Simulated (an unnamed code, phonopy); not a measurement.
# Grüneisen parameters and expansion of ZrO2 (Cubic zirconia, Fm-3m), part 4 of 4

Which modes of ZrO2 (Cubic zirconia) drive its thermal expansion?

unnamed code; DFT LDA, scalar-relativistic, plane waves, PAW.

So far. Step 13 (Lattice dynamics at this volume, V/V0 0.97): The lowest solved frequency is -162 cm⁻¹, so the cell is unstable here and gives no valid free energy. The highest zone-centre mode (no LO–TO term) moved by +4.7 % for a volume change of -3.0 %. Step 14 (Single point at a scaled cell, V/V0 1.05): The run ends at a pressure of -11.95 GPa.

The database entry behind the starting cell differs from later determinations by our own check (about 0.5 % short), so it need not match the best structure at ambient conditions.

### Step 15. Lattice dynamics at this volume, V/V0 1.05

Phonons at this volume give one point of F(V, T); meshes stay fixed along the series.

input.yaml reads:

```yaml
crystal:
  lattice:
    - [0.0, 2.554319611, 2.554319611]
    - [2.554319611, 0.0, 2.554319611]
    - [2.554319611, 2.554319611, 0.0]
  atoms:
    - { symbol: Zr, position: [0.0, 0.0, 0.0] }
    - { symbol: O, position: [0.25, 0.25, 0.25] }
    - { symbol: O, position: [0.75, 0.75, 0.75] }
kpoints:
  mp_grid: { grid: [8, 8, 8] }
hamiltonian:
  xc: lda
scf:
  occupations: { method: fixed }
output:
  eigenvalues: true
phonons:
  method: dfpt
  dielectric: true
  rigid_motions: translations
  qmesh: [4, 4, 4]
  temperatures: { t_max: 1000, t_step: 50 }
  qpath:
    path:
      - [[0.0, 0.0, 0.0], [0.5, 0.0, 0.5], [0.625, 0.25, 0.625]]
      - [[0.375, 0.375, 0.75], [0.0, 0.0, 0.0], [0.5, 0.5, 0.5], [0.5, 0.25, 0.75], [0.5, 0.0, 0.5]]
    npoints: 10
```

Run with:

```bash
$ dft run input.yaml --threads 8 --pin off --max-ram 30720MiB --backend cpu --events-out ev --progress --plain --runs-dir out
```

Numbers of over 12 decimals in the logs are rounded to 6 here.

What it wrote:

```text
[...]
Crystal: 3 atoms, lattice volume = 33.332 Å³
Basis set: ecut = 420 eV, 645 PW (Γ), exchange–correlation on 50×50×50 points (8 copies of the dense FFT grid, shifted against one another)
Bands: 16, of which v1, the nominal top of the filled ones, is band 12 counted from 1 (11 counted from 0)
Symmetry: 48 space group operations
[...]
ω (cm⁻¹)  modes    IR ((D/Å)²/amu)
[...]
626.24      1            31.9592
  optical modes at Γ + LO–TO along q̂ = [0.0000, 0.0000, 1.0000]:
      ω (cm⁻¹)  modes    IR ((D/Å)²/amu)
        207.95      2            63.9184
        538.87      3             0.0000
        626.24      1            31.9592
--- Phonons (arbitrary-q DFPT): 8 irreducible q on the 4×4×4 mesh ---
[...]
interpolated dispersion: 63 rows × 9 modes
[...]
[key lines of the parts left out:]
SCF converged after 7 iterations
Free energy (F): -5193.488592 eV
Fermi energy:    11.606965 eV
```

Elapsed: 35 s, on 8 threads of Arm Neoverse V2, shared host; peak memory 1 GiB.

LO-TO term included. Phonon branches along the path, in cm⁻¹:

| point | branch 1 | branch 2 | branch 3 | branch 4 | branch 5 | branch 6 | branch 7 | branch 8 | branch 9 |
| --- | --- | --- | --- | --- | --- | --- | --- | --- | --- |
| Γ | 0 | 0 | 0 | 208 | 208 | 539 | 539 | 539 | 626 |
| halfway | 90 | 90 | 218 | 218 | 254 | 398 | 535 | 535 | 638 |
| X | -225 | 108 | 108 | 276 | 276 | 340 | 524 | 524 | 652 |
| halfway | -201 | 107 | 136 | 267 | 293 | 336 | 517 | 528 | 647 |
| U | -122 | 104 | 188 | 241 | 334 | 337 | 498 | 536 | 633 |
| jump to K | -122 | 104 | 188 | 241 | 334 | 337 | 498 | 536 | 633 |
| halfway | 104 | 105 | 209 | 219 | 358 | 453 | 483 | 546 | 602 |
| Γ | 0 | 0 | 0 | 208 | 208 | 539 | 539 | 539 | 626 |
| halfway | 94 | 94 | 178 | 286 | 286 | 501 | 515 | 515 | 601 |
| L | 103 | 103 | 226 | 369 | 369 | 476 | 476 | 490 | 556 |
| halfway | 105 | 177 | 184 | 270 | 321 | 418 | 458 | 545 | 603 |
| W | -92 | 114 | 206 | 238 | 238 | 432 | 432 | 564 | 626 |
| halfway | -179 | 110 | 157 | 250 | 292 | 352 | 499 | 542 | 642 |
| X | -225 | 108 | 108 | 276 | 276 | 340 | 524 | 524 | 652 |

The phonon branches as a text plot (rows in cm⁻¹):

```
    634 |*******************      *********             *********
    597 |                   ******         ****     ****
    561 |                   *****              *****  ********
    524 |*******************     *************     ***        ***
    488 |   *            ***    **          *********       **
    451 |    **             *  **                 ** ***** *
    414 |      *            ****                    ********
    378 |                  * **                 *****       **
    341 |         ***********   *             **   * *        ***
    305 |       **     **        *           *      ****      *
    268 |      ** *******         **       **         ***  ******
    232 |   ******       *************   **   ******    ******
    195 |***             ** ******  *****   **      *********
    159 |   *           *         **       *         ***     **
    122 |  *     ********** *****   *     *       *** ***********
     86 |    ****          ****  ****    *************
     49 | ***              *      ****  **
     13 |**                          ****
    -24 |
    -60 |         **                                     *
    -97 |                                                 **
   -133 |                **                                 *
   -170 |               *                                    *
   -206 |           ****                                      ***
         Γ           X  U|K            Γ         L        W     X
```

The lowest solved frequency is -225 cm⁻¹, so the cell is unstable here and gives no valid free energy. The highest zone-centre mode (no LO–TO term) moved by -7.2 % for a volume change of +5.0 %.

### Step 16. Mode Grüneisen parameters

This step: DFT LDA, scalar-relativistic, plane waves, PAW (phonopy 4.10.0).

Volume series, by row:

| V/V0 | V (Å³/atom) | pressure (GPa) | E - E0 (meV/atom) | gap (eV) | zero-point energy (meV/atom) | lowest on the path (cm⁻¹) | highest at Gamma without the LO-TO term (cm⁻¹) |
| --- | --- | --- | --- | --- | --- | --- | --- |
| 0.97 | 10.26 | 8.798 | 8.525 | 3.426 | - | -161.7 | 608.1 |
| 0.985 | 10.42 | 4.228 | 2.023 | 3.387 | - | -177.1 | 594.4 |
| 1 | 10.58 | -0.008 | 0 | 3.348 | - | -190.5 | 580.9 |
| 1.015 | 10.74 | -3.922 | 1.956 | 3.309 | - | -202.2 | 567.9 |
| 1.03 | 10.9 | -7.54 | 7.716 | 3.27 | - | -212.6 | 555.2 |
| 1.05 | 11.11 | -11.95 | 20.59 | 3.218 | - | -224.7 | 538.9 |

Table of optical frequency at Gamma without the LO-TO term by V/V0:

| V/V0 | mode 4 (cm⁻¹) | mode 7 (cm⁻¹) |
| --- | --- | --- |
| 0.9700 | 299 | 608 |
| 0.9850 | 282 | 594 |
| 1.0000 | 265 | 581 |
| 1.0150 | 248 | 568 |
| 1.0300 | 231 | 555 |
| 1.0500 | 208 | 539 |

### Step 17. Results

```
lowest frequency over the volumes : -225 cm⁻¹
```

What this shows: Imaginary modes appear at V/V0 = 0.97, 0.985, 1, 1.015, 1.03 and 1.05, so too few stable volumes remain for a free-energy fit. Mode Grüneisen parameters diverge near a vanishing branch and are not given. The softest solved mode at V/V0 = 1.05 is 225i cm⁻¹ at q = (0, -0.5, -0.5), and 2 of 8 solved wavevectors carry a mode beyond 8i cm⁻¹. The starting cell comes from a crystallographic database, so the instability may belong to the level of theory or to the 0 K harmonic picture and not to the crystal. The interpolation has no quadrupole term, so branches near the zone centre are less sure, since this crystal has sites that are not centres of inversion. The PAW files were made for PBE and are used here under another functional, for which the program regenerates the frozen cores.

[Logs are printed without paths, hosts, clocks, repeated set-up lines and the standing remarks that a program may print on its own settings, such as how far it seeks lower states.]

[Hosts, paths, dates, database ids (printed as entryN), source tags and the programs' standing remarks are cut or masked in the printed files.]

[A step with changed settings may run another functional than the one named; its input shows which.]

[Of the runs on displaced cells, only some may be shown.]
